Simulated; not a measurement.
# Angle-resolved view of the (211) face of fcc Al (16-atom slab), part 2 of 3

How far below the vacuum do the levels of the (211) face of fcc Al (16-atom slab) lie, and where along the normal do they sit?

DFT, PBEsol, plane-wave PAW, default files, scalar-relativistic.

So far. Step 2 (The crystal that the slab is cut from): At the Fermi level the DOS is 0.40 states/eV a cell, and on the broadened curves Al 3p holds 63 % of the total there.

## (4) Layer-resolved bands, DOS and potential

This is the main run. States are solved along the surface zone's path and weighed by where they lie along the normal, since photoemission sees the top layers.

The input, input.yaml:

```yaml
crystal:
  lattice:
    - [2.8635066922, 0.0, 0.0]
    - [-5.7270133844, 7.0141302708, 0.0]
    - [0.0, 0.0, 26.3993476966]
  atoms:
    - { symbol: Al, position: [0.6940716548, 0.8470358274, 0.7293929505] }
    - { symbol: Al, position: [0.5395466926, 0.5197733463, 0.7003438443] }
    - { symbol: Al, position: [0.3744923502, 0.1872461751, 0.6746810078] }
    - { symbol: Al, position: [0.2062844395, 0.8531422198, 0.6377690709] }
    - { symbol: Al, position: [0.0387493137, 0.5193746568, 0.6077811633] }
    - { symbol: Al, position: [0.8750000003, 0.1875000002, 0.578280644] }
    - { symbol: Al, position: [0.7083333333, 0.8541666667, 0.546968387] }
    - { symbol: Al, position: [0.5416666663, 0.5208333332, 0.515656129] }
    - { symbol: Al, position: [0.3750000003, 0.1875000002, 0.484343871] }
    - { symbol: Al, position: [0.2083333333, 0.8541666667, 0.453031613] }
    - { symbol: Al, position: [0.0416666663, 0.5208333332, 0.421719356] }
    - { symbol: Al, position: [0.877917353, 0.1889586765, 0.3922188367] }
    - { symbol: Al, position: [0.7103822271, 0.8551911136, 0.3622309291] }
    - { symbol: Al, position: [0.5421743164, 0.5210871582, 0.3253189922] }
    - { symbol: Al, position: [0.3771199741, 0.188559987, 0.2996561557] }
    - { symbol: Al, position: [0.2225950118, 0.8612975059, 0.2706070495] }
kpoints:
  mp_grid: { grid: [16, 16, 1] }
scf:
  occupations: { method: fermi_dirac, width: 0.05 }
  n_extra_bands: 13
hamiltonian:
  xc: pbesol
  pseudopotentials: { kind: paw }
output:
  forces: true
  write_potential: true
  volumetric_format: []
  efg: { contact_densities: true }
  dos:
    projected: true
    de: 0.05
    e_range: [-30, 12]
    method: { smearing: { sigma: 0.15, scheme: gaussian } }
  eigenstates:
    kpoints:
      - [0.5, 0.0, 0.0]
      - [0.45, 0.0, 0.0]
      - [0.4, 0.0, 0.0]
      - [0.35, 0.0, 0.0]
      - [0.3, 0.0, 0.0]
      - [0.25, 0.0, 0.0]
      # [... 27 more points ...]
      - [0.375, -0.375, 0.0]
      - [0.4375, -0.4375, 0.0]
    e_range: [-8.0, 4.0]
    unfold:
      supercell_matrix: [[1, 0, 0], [0, 1, 0], [0, 0, 1]]
      layers:
        axis: 3
        edges: [0.113639, 0.374751, 0.445204, 0.554796, 0.625249, 0.886361]
```

Launch:

```
$ dft run input.yaml --threads 2 --pin off --max-ram 4096MiB --backend cpu --events-out ev --progress --plain --runs-dir out
```

Numbers of over 12 decimals in the logs are rounded to 6 here.

Output:

```text
[...]
Crystal: 16 atoms, lattice volume = 530.231 Å³
Basis set: ecut = 420 eV, 10387 PW (Γ), exchange–correlation on 40×128×360 points (8 copies of the dense FFT grid, shifted against one another)
Bands: 37, of which v1, the nominal top of the filled ones, is band 24 counted from 1 (23 counted from 0)
Symmetry: 4 space group operations
[...]
k-points: 81 of 256
[...]
SCF iter   1: F=—  HF=-8390.029477 eV  |F-HF|=—  |Δ(HF+E_count)|=         —  Δρ=1.07e-3  dr2=1.37e-2  ethr=1.77e-3  ⟨swp⟩=10.8  Hψ=19530  notcnv=0  defer=79
[...]
SCF iter   6: F=-8390.032226 eV  HF=-8390.032226 eV  |F-HF|=4.97e-9  |Δ(HF+E_count)|=   1.42e-7  Δρ=1.31e-6  dr2=2.97e-8  ethr=2.08e-10  ⟨swp⟩=26.7  Hψ=30122  notcnv=0
SCF 1 converged in 6 iterations: F = -8390.032226 eV  dr2 = 2.97e-8
[...]
SCF converged after 6 iterations
Free energy (F): -8390.032226 eV
[...]
Internal energy: -8389.978193 eV  (E = F + TS)
E sigma→0 (E₀):  -8390.005209 eV
Entropy (-TS):   -0.054034 eV (-3.377 meV/atom)
Fermi energy:    1.853211 eV
[...]
--- Forces (eV/Å), atoms counted from 1 ---
  atom   1  Al     0.00000000    -0.01515022    -0.00075349
  atom   2  Al     0.00000000     0.02247036    -0.00175575
  atom   3  Al     0.00000000     0.00597290    -0.00098693
  atom   4  Al     0.00000000    -0.00200796     0.01110809
  atom   5  Al     0.00000000    -0.02762959    -0.01164545
  atom   6  Al     0.00000000     0.00821252     0.06681054
  atom   7  Al     0.00000000    -0.00699237    -0.08742496
  atom   8  Al     0.00000000    -0.01632777    -0.04678430
  atom   9  Al     0.00000000     0.01632777     0.04678430
  atom  10  Al     0.00000000     0.00699237     0.08742496
  atom  11  Al     0.00000000    -0.00821252    -0.06681054
  atom  12  Al     0.00000000     0.02762959     0.01164545
  atom  13  Al     0.00000000     0.00200796    -0.01110809
  atom  14  Al     0.00000000    -0.00597290     0.00098693
  atom  15  Al     0.00000000    -0.02247036     0.00175575
  atom  16  Al     0.00000000     0.01515022     0.00075349
  max |Σ_I F_I| component: 1.80e-17 eV/Å
[...]
atom   1  Al V_zz =    +1.001336   η = 0.1345   by run symmetry: allowed
            electrostatic potential = -1222.500760 V   contact ρ = 10048.769424 e/Å³
  atom   2  Al V_zz =    +1.354836   η = 0.1797   by run symmetry: allowed
            electrostatic potential = -1222.436750 V   contact ρ = 10046.735189 e/Å³
  atom   3  Al V_zz =    +0.819086   η = 0.3002   by run symmetry: allowed
            electrostatic potential = -1222.365270 V   contact ρ = 10046.531425 e/Å³
  atom   4  Al V_zz =    -0.784209   η = 0.3224   by run symmetry: allowed
            electrostatic potential = -1222.601920 V   contact ρ = 10045.566659 e/Å³
  atom   5  Al V_zz =    -0.321825   η = 0.2657   by run symmetry: allowed
            electrostatic potential = -1222.570940 V   contact ρ = 10045.444266 e/Å³
  atom   6  Al V_zz =    -0.215127   η = 0.1661   by run symmetry: allowed
            electrostatic potential = -1222.464918 V   contact ρ = 10045.531095 e/Å³
  atom   7  Al V_zz =    -0.197493   η = 0.4090   by run symmetry: allowed
            electrostatic potential = -1222.512615 V   contact ρ = 10045.377650 e/Å³
  atom   8  Al V_zz =    +0.214905   η = 0.7730   by run symmetry: allowed
            electrostatic potential = -1222.483280 V   contact ρ = 10045.398070 e/Å³
  atom   9  Al V_zz =    +0.214905   η = 0.7730   by run symmetry: allowed
            electrostatic potential = -1222.483280 V   contact ρ = 10045.398070 e/Å³
  atom  10  Al V_zz =    -0.197493   η = 0.4090   by run symmetry: allowed
            electrostatic potential = -1222.512615 V   contact ρ = 10045.377650 e/Å³
  atom  11  Al V_zz =    -0.215127   η = 0.1661   by run symmetry: allowed
            electrostatic potential = -1222.464918 V   contact ρ = 10045.531095 e/Å³
  atom  12  Al V_zz =    -0.321825   η = 0.2657   by run symmetry: allowed
            electrostatic potential = -1222.570940 V   contact ρ = 10045.444266 e/Å³
  atom  13  Al V_zz =    -0.784209   η = 0.3224   by run symmetry: allowed
            electrostatic potential = -1222.601920 V   contact ρ = 10045.566659 e/Å³
  atom  14  Al V_zz =    +0.819086   η = 0.3002   by run symmetry: allowed
            electrostatic potential = -1222.365270 V   contact ρ = 10046.531425 e/Å³
  atom  15  Al V_zz =    +1.354836   η = 0.1797   by run symmetry: allowed
            electrostatic potential = -1222.436750 V   contact ρ = 10046.735189 e/Å³
  atom  16  Al V_zz =    +1.001336   η = 0.1345   by run symmetry: allowed
            electrostatic potential = -1222.500760 V   contact ρ = 10048.769424 e/Å³
--- Band table (eV; the first three rows and the last of 81) ---
  k-point 0: bands = [... 20 lower, 1.5173, 2.1662, 2.4588, 2.5046, 2.9179, 2.9737, 3.1004, 3.6375, ... 9 higher]
  k-point 1: bands = [... 20 lower, 1.4952, 1.7731, 2.2293, 2.3731, 2.9723, 3.1616, 3.3596, 3.5231, ... 9 higher]
  k-point 2: bands = [... 20 lower, 1.1185, 1.4504, 1.7946, 2.2600, 2.7416, 3.0655, 3.4274, 3.8892, ... 9 higher]
  k-point 80: bands = [... 20 lower, 1.4547, 1.4547, 1.5265, 1.5265, 2.1068, 2.1068, 2.4128, 2.4128, ... 9 higher]
```

It took 75 s on 2 threads of Arm Neoverse V2, shared host; peak memory 1.5 GiB; 2.5 min of CPU time.

Numbers from this step:

```yaml
free_energy: -8390.0322 eV
energy_at_zero_smearing: -8390.0052 eV
smearing_term_ts: 0.05403 eV
share_of_occupied_states_in_no_projected_shell: 0.0152 of the occupied states in the window
dos_at_the_fermi_level: 6.507 states/eV/cell
work_function_upper_face: 4.213 eV
work_function_lower_face: 4.213 eV
```

A(k,E), total over k along the path and E. Zero: Fermi level.

Ten even steps from '_' (0.2 eV⁻¹) to '@' (7.4 eV⁻¹), each cell a mean:
```
++==++==**++====++::::--%%##++**++====++----==++==--====##@@
++++**++==----::==--==--@@**==--++====::----::==::======++@@
++++==++--::::--==--::::%%**++****++--::::::--==--==++****@@
--==++++++::::::::::..--++####**++++==::..----::--::++++++++
**********--..--::--::::##==++**++++++--::..--::--==**++++##
++++**++++====------::::--++++==::++==--====--::::==****++::
++====**----==....--==--====--++++==::----==..__....==**++==
++++==**----::::..::--========::==--==----::::::..::--++==--
++++++##====--..::::::::--==++==--::==::::::..--::::::==++--
**++++--==--::::..::--::::==++==--::--====--::..::::--++==..
##**++==++==::::::::--======++====..::==--::::::::....++**++
%%**++--==......::::----++++==--::::::++==::::::..::::----==
@@++==--::::::......--++::==**==::------::::....::::==--==::
--==--....--::::..::..++**==++::::::------..::..::--::::==**
::==--::::----::::----==++++====--::--..::--::::::::::::====
==--......::--::::----..**++::------..::----::::....--::::++
..--::::..::....::..----**----==--==::........::::----..::**
==::::......----::::..::**--::--==::....::::--::::--....::##
--..::::::::--::----::..::--::----....__..--::------..::::..
::::::::....::==----..__..::::__::--..::::::==----::::::--..
__..::::......----::....__..__....::::::..__------..::::::__
__....::--::::::--......__....__..::..__..::::--::::::--..__
```
Columns: k along the path (Å⁻¹) from 0 to 4.78 (not evenly spaced); rows upwards: E (eV) from -7.7 to 1.40.

A(k,E), top over k along the path and E. Zero: Fermi level.

Values in eV⁻¹, 12 rows by 16 columns, each cell a mean:
```
1.17 1.15 1.11 0.86 0.90 0.74 1.43 1.24 1.10 0.95 0.75 0.85 0.88 0.82 0.90 1.62
0.96 1.13 0.80 0.63 0.62 0.58 1.11 1.29 1.20 0.92 0.52 0.62 0.63 0.76 1.22 1.31
1.16 1.20 1.10 0.64 0.61 0.50 0.87 1.00 0.99 1.08 0.80 0.48 0.58 0.83 1.11 1.02
1.01 1.06 0.83 0.77 0.45 0.92 0.76 0.92 0.93 0.76 0.78 0.91 0.37 0.47 1.03 0.88
1.16 1.09 0.86 0.52 0.54 0.61 0.74 0.99 0.71 0.71 0.72 0.52 0.62 0.61 0.91 0.85
1.27 0.91 0.86 0.65 0.56 0.71 0.76 0.96 0.77 0.54 0.87 0.65 0.51 0.52 0.77 0.83
1.20 0.72 0.57 0.41 0.43 0.69 0.86 1.03 0.70 0.63 0.73 0.49 0.44 0.45 0.69 0.80
0.71 0.51 0.46 0.58 0.52 0.51 1.12 0.81 0.66 0.60 0.58 0.54 0.49 0.63 0.44 1.07
0.70 0.37 0.34 0.56 0.50 0.63 0.86 0.64 0.73 0.52 0.37 0.62 0.50 0.48 0.48 0.86
0.56 0.52 0.33 0.56 0.59 0.38 0.57 0.61 0.60 0.43 0.34 0.51 0.59 0.64 0.41 0.62
0.34 0.49 0.41 0.50 0.75 0.46 0.18 0.39 0.36 0.47 0.35 0.53 0.78 0.62 0.53 0.36
0.15 0.45 0.54 0.47 0.56 0.34 0.18 0.23 0.33 0.43 0.36 0.40 0.60 0.45 0.53 0.14
```
Columns: k along the path (Å⁻¹) from 0 to 4.78 (not evenly spaced); rows upwards: E (eV) from -7.7 to 1.40.

A(k,E), middle over k along the path and E. Zero: Fermi level.

Values in eV⁻¹, 12 rows by 16 columns, each cell a mean:
```
0.73 0.88 0.90 0.56 0.62 0.45 1.13 1.03 0.88 0.69 0.62 0.52 0.69 0.56 0.69 1.29
0.66 0.78 0.55 0.43 0.60 0.37 0.96 0.94 0.95 0.80 0.38 0.41 0.69 0.64 0.87 1.16
0.92 0.91 0.81 0.48 0.55 0.35 0.89 0.92 0.79 0.79 0.50 0.40 0.49 0.74 0.71 1.02
0.77 0.76 0.60 0.58 0.32 0.53 0.58 0.72 0.70 0.71 0.44 0.62 0.25 0.41 1.11 0.76
0.98 1.14 0.71 0.44 0.29 0.52 0.57 0.74 0.60 0.58 0.50 0.40 0.33 0.35 0.69 0.72
0.91 0.78 0.79 0.39 0.32 0.46 0.58 0.95 0.65 0.42 0.65 0.46 0.29 0.31 0.78 0.71
1.52 0.80 0.63 0.27 0.27 0.56 0.59 0.85 0.64 0.51 0.77 0.32 0.28 0.32 0.61 0.63
0.71 0.57 0.45 0.46 0.37 0.46 1.05 0.86 0.57 0.43 0.60 0.43 0.35 0.47 0.46 0.94
0.68 0.30 0.29 0.42 0.36 0.54 0.63 0.67 0.61 0.55 0.36 0.45 0.36 0.39 0.43 0.68
0.50 0.41 0.26 0.48 0.45 0.33 1.00 0.61 0.69 0.43 0.28 0.45 0.45 0.53 0.33 0.94
0.52 0.41 0.28 0.50 0.58 0.45 0.27 0.47 0.43 0.32 0.24 0.52 0.61 0.61 0.39 0.46
0.25 0.43 0.43 0.43 0.54 0.27 0.14 0.26 0.34 0.35 0.24 0.38 0.52 0.32 0.43 0.22
```
Columns: k along the path (Å⁻¹) from 0 to 4.78 (not evenly spaced); rows upwards: E (eV) from -7.7 to 1.40.

Peaks of A(k,E) at the labelled points: for each region the eleven nearest the zero at most, each over 6 % of that point's highest, and the highest may be left out; weight and spread sum the levels within three half widths or 0.3 eV, so near peaks share levels. Peaks of the spectral function, the first 40 of 144 rows:

| point | weight on | E (eV) | A (1/eV) | weight near the peak | rms spread of levels (eV) |
| --- | --- | --- | --- | --- | --- |
| (½,0) | total | -3.16 | 8.145 | 4 | 0.076 |
| (½,0) | total | -2.58 | 5.841 | 4 | 0.198 |
| (½,0) | total | -2.18 | 5.725 | 4 | 0.198 |
| (½,0) | total | -1.72 | 5.441 | 2 | 0 |
| (½,0) | total | -1.18 | 5.355 | 2 | 0 |
| (½,0) | total | -0.68 | 5.512 | 4 | 0.196 |
| (½,0) | total | -0.3 | 5.356 | 4 | 0.196 |
| (½,0) | total | 0.4 | 5.078 | 2 | 0 |
| (½,0) | total | 1 | 6.056 | 4 | 0.117 |
| (½,0) | total | 1.18 | 5.952 | 4 | 0.117 |
| (½,0) | top | -3.1 | 2.113 | 1.077 | 0.075 |
| (½,0) | top | -2.58 | 1.697 | 1.164 | 0.198 |
| (½,0) | top | -2.18 | 1.606 | 1.164 | 0.198 |
| (½,0) | top | -1.72 | 1.624 | 0.615 | 0 |
| (½,0) | top | -1.18 | 1.397 | 0.516 | 0 |
| (½,0) | top | -0.68 | 1.387 | 1.086 | 0.195 |
| (½,0) | top | -0.3 | 1.553 | 1.086 | 0.195 |
| (½,0) | top | 0.4 | 1.299 | 0.5 | 0 |
| (½,0) | top | 1 | 1.729 | 1.152 | 0.117 |
| (½,0) | top | 1.18 | 1.717 | 1.152 | 0.117 |
| (½,0) | middle | -3.66 | 3.611 | 2.112 | 0.161 |
| (½,0) | middle | -2.56 | 1.205 | 0.913 | 0.197 |
| (½,0) | middle | -2.18 | 1.362 | 0.913 | 0.197 |
| (½,0) | middle | -1.72 | 1.382 | 0.532 | 0 |
| (½,0) | middle | -1.18 | 1.037 | 0.371 | 0 |
| (½,0) | middle | -0.68 | 1.168 | 0.804 | 0.195 |
| (½,0) | middle | -0.3 | 1.015 | 0.804 | 0.195 |
| (½,0) | middle | 0.4 | 0.989 | 0.395 | 0 |
| (½,0) | middle | 1 | 0.995 | 0.636 | 0.117 |
| (½,0) | middle | 1.18 | 0.947 | 0.636 | 0.117 |
| Γ | total | -3.28 | 2.894 | 2 | 0.139 |
| Γ | total | -3.04 | 2.87 | 2 | 0.139 |
| Γ | total | -2.04 | 3.201 | 2 | 0.1 |
| Γ | total | -1.92 | 3.197 | 2 | 0.1 |
| Γ | total | -0.86 | 2.543 | 1 | 0 |
| Γ | total | -0.34 | 2.664 | 1 | 0 |
| Γ | total | 0.34 | 3.443 | 3 | 0.15 |
| Γ | total | 0.62 | 5.272 | 4 | 0.268 |
| Γ | total | 1.12 | 5.978 | 3 | 0.076 |
| Γ | top | -3.04 | 0.841 | 0.574 | 0.139 |

The DOS has structure finer than the step of the table below, so its rows give means over 0.5 eV, whole bins alone (the curve runs from -12.8 to 1.52 eV). Peaks (eV: height): total -3.88: 6.29, -2.58: 6.88, -2.08: 6.74, -1.07: 7.64, -0.47: 7.47, 0.53: 7.88; Al 3p -3.88: 4.25, -2.58: 4.96, -2.08: 4.73, -1.07: 5.20, -0.47: 5.05, 0.53: 5.25; Al 3s -5.97: 1.62, -4.58: 1.87, -3.88: 1.97, -2.58: 1.80, -2.08: 1.88, -1.07: 2.22, 1.43: 2.41.

The DOS by E, zero at the Fermi level; means over each step; values in states/eV/cell:

| E (eV) | total | Al 3p | Al 3s |
| --- | --- | --- | --- |
| -12.0 | 0 | 0 | 0 |
| -11.5 | 5.3e-4 | 7.3e-5 | 4.5e-4 |
| -11.0 | 0.337 | 0.0737 | 0.263 |
| -10.5 | 1.08 | 0.415 | 0.662 |
| -10.0 | 1.70 | 0.844 | 0.855 |
| -9.5 | 2.00 | 1.13 | 0.863 |
| -9.0 | 2.57 | 1.55 | 1.02 |
| -8.5 | 2.77 | 1.75 | 1.01 |
| -8.0 | 3.21 | 2.04 | 1.16 |
| -7.5 | 3.50 | 2.28 | 1.21 |
| -7.0 | 3.65 | 2.39 | 1.25 |
| -6.5 | 4.10 | 2.66 | 1.41 |
| -6.0 | 4.45 | 2.92 | 1.50 |
| -5.5 | 4.20 | 2.74 | 1.43 |
| -5.0 | 4.88 | 3.14 | 1.70 |
| -4.5 | 5.22 | 3.37 | 1.79 |
| -4.0 | 5.33 | 3.57 | 1.69 |
| -3.5 | 5.54 | 3.81 | 1.65 |
| -3.0 | 5.88 | 4.21 | 1.59 |
| -2.5 | 6.27 | 4.54 | 1.62 |
| -2.0 | 6.15 | 4.40 | 1.63 |
| -1.5 | 5.99 | 4.23 | 1.61 |
| -1.0 | 7.07 | 4.79 | 2.06 |
| -0.5 | 6.92 | 4.66 | 1.99 |
| 0.0 | 6.49 | 4.43 | 1.75 |
| 0.5 | 7.30 | 4.84 | 2.03 |
| 1.0 | 7.34 | 4.80 | 2.05 |

Sums over each group's atoms; a table of it gives point samples, which can step over narrow peaks. The DOS of the group by E, zero at the Fermi level; 7 of 10 lines; values in states/eV:

| E (eV) | other layers: Al 3p | other layers: Al 3s | middle: Al 3p | middle: Al 3s | layer 3: Al 3p | layer 2: Al 3p | layer 1: Al 3p |
| --- | --- | --- | --- | --- | --- | --- | --- |
| -11.5 | 6.1e-6 | 3.2e-5 | 0 | 2.7e-5 | 8.3e-7 | 7.6e-7 | 6.0e-7 |
| -11.0 | 0.0374 | 0.131 | 0.0141 | 0.112 | 0.00432 | 0.00376 | 0.00282 |
| -10.5 | 0.196 | 0.321 | 0.140 | 0.234 | 0.0176 | 0.0143 | 0.0104 |
| -10.0 | 0.413 | 0.529 | 0.313 | 0.207 | 0.0409 | 0.0341 | 0.0260 |
| -9.5 | 0.585 | 0.484 | 0.339 | 0.192 | 0.0493 | 0.0407 | 0.0310 |
| -9.0 | 0.907 | 0.576 | 0.453 | 0.259 | 0.0701 | 0.0638 | 0.0480 |
| -8.5 | 1.01 | 0.557 | 0.464 | 0.242 | 0.0844 | 0.0779 | 0.0544 |
| -8.0 | 1.20 | 0.599 | 0.510 | 0.283 | 0.102 | 0.0813 | 0.0629 |
| -7.5 | 1.41 | 0.665 | 0.642 | 0.328 | 0.114 | 0.127 | 0.0775 |
| -7.0 | 1.42 | 0.708 | 0.646 | 0.286 | 0.133 | 0.133 | 0.0921 |
| -6.5 | 1.51 | 0.802 | 0.828 | 0.322 | 0.146 | 0.141 | 0.103 |
| -6.0 | 1.70 | 0.861 | 0.829 | 0.326 | 0.176 | 0.176 | 0.114 |
| -5.5 | 1.49 | 0.770 | 0.724 | 0.301 | 0.159 | 0.150 | 0.104 |
| -5.0 | 1.76 | 0.953 | 0.830 | 0.389 | 0.187 | 0.210 | 0.152 |
| -4.5 | 1.93 | 1.02 | 0.855 | 0.400 | 0.236 | 0.211 | 0.177 |
| -4.0 | 2.02 | 0.957 | 0.972 | 0.404 | 0.230 | 0.233 | 0.185 |
| -3.5 | 2.11 | 0.907 | 0.909 | 0.379 | 0.250 | 0.244 | 0.201 |
| -3.0 | 2.31 | 0.897 | 1.05 | 0.327 | 0.299 | 0.288 | 0.232 |
| -2.5 | 2.52 | 0.902 | 1.16 | 0.423 | 0.317 | 0.310 | 0.301 |
| -2.0 | 2.48 | 0.964 | 1.05 | 0.364 | 0.334 | 0.271 | 0.305 |
| -1.5 | 2.27 | 0.908 | 0.947 | 0.341 | 0.269 | 0.281 | 0.358 |
| -1.0 | 2.70 | 1.13 | 1.11 | 0.535 | 0.289 | 0.328 | 0.456 |
| -0.5 | 2.81 | 1.18 | 1.08 | 0.521 | 0.317 | 0.333 | 0.408 |
| 0.0 | 2.50 | 0.960 | 0.958 | 0.436 | 0.290 | 0.313 | 0.371 |
| 0.5 | 2.84 | 1.17 | 1.16 | 0.525 | 0.336 | 0.315 | 0.467 |
| 1.0 | 2.73 | 1.19 | 1.04 | 0.503 | 0.315 | 0.340 | 0.459 |

This run's widths, added to any smearing of the DOS itself: Gaussian 0.15 eV, Lorentzian 0.2 eV. Intensity against binding energy, zero at the Fermi level; values in % of the maximum within 13 eV:

| binding energy (eV) | 21.2 eV | 60 eV | 1486.7 eV | 2984.3 eV | 8047.8 eV |
| --- | --- | --- | --- | --- | --- |
| -1 | 2.61 | 2.53 | 2.64 | 2.64 | 2.63 |
| 0 | 45.4 | 45.0 | 44.9 | 44.7 | 44.6 |
| 1 | 98.4 | 98.0 | 99.0 | 99.1 | 99.2 |
| 2 | 86.1 | 82.9 | 85.0 | 84.1 | 83.3 |
| 3 | 81.8 | 76.1 | 82.3 | 81.5 | 80.8 |
| 4 | 75.7 | 66.3 | 82.6 | 83.7 | 84.4 |
| 5 | 70.8 | 60.2 | 80.3 | 82.2 | 83.6 |
| 6 | 64.7 | 54.0 | 73.0 | 74.4 | 75.2 |
| 7 | 52.6 | 42.4 | 60.7 | 62.2 | 63.2 |
| 8 | 45.1 | 35.0 | 53.8 | 55.5 | 56.7 |
| 9 | 35.3 | 25.4 | 45.1 | 47.4 | 49.1 |
| 10 | 23.5 | 14.9 | 34.4 | 37.5 | 39.8 |
| 11 | 5.99 | 3.18 | 10.7 | 12.2 | 13.4 |
| 12 | - | 0.596 | 1.11 | 1.19 | 1.25 |

[end of part 2 of 3]

[Logs are printed without paths, hosts, clocks, repeated set-up lines and the standing remarks that a program may print on its own settings, such as how far it seeks lower states.]

[Hosts, paths, dates, database ids (printed as entryN), source tags and the programs' standing remarks are cut or masked in the printed files.]

[Maps of the electrostatic potential energy from the program leave out the sawtooth potential of an applied field or a dipole correction, so their vacuum need not be flat; work functions include it.]
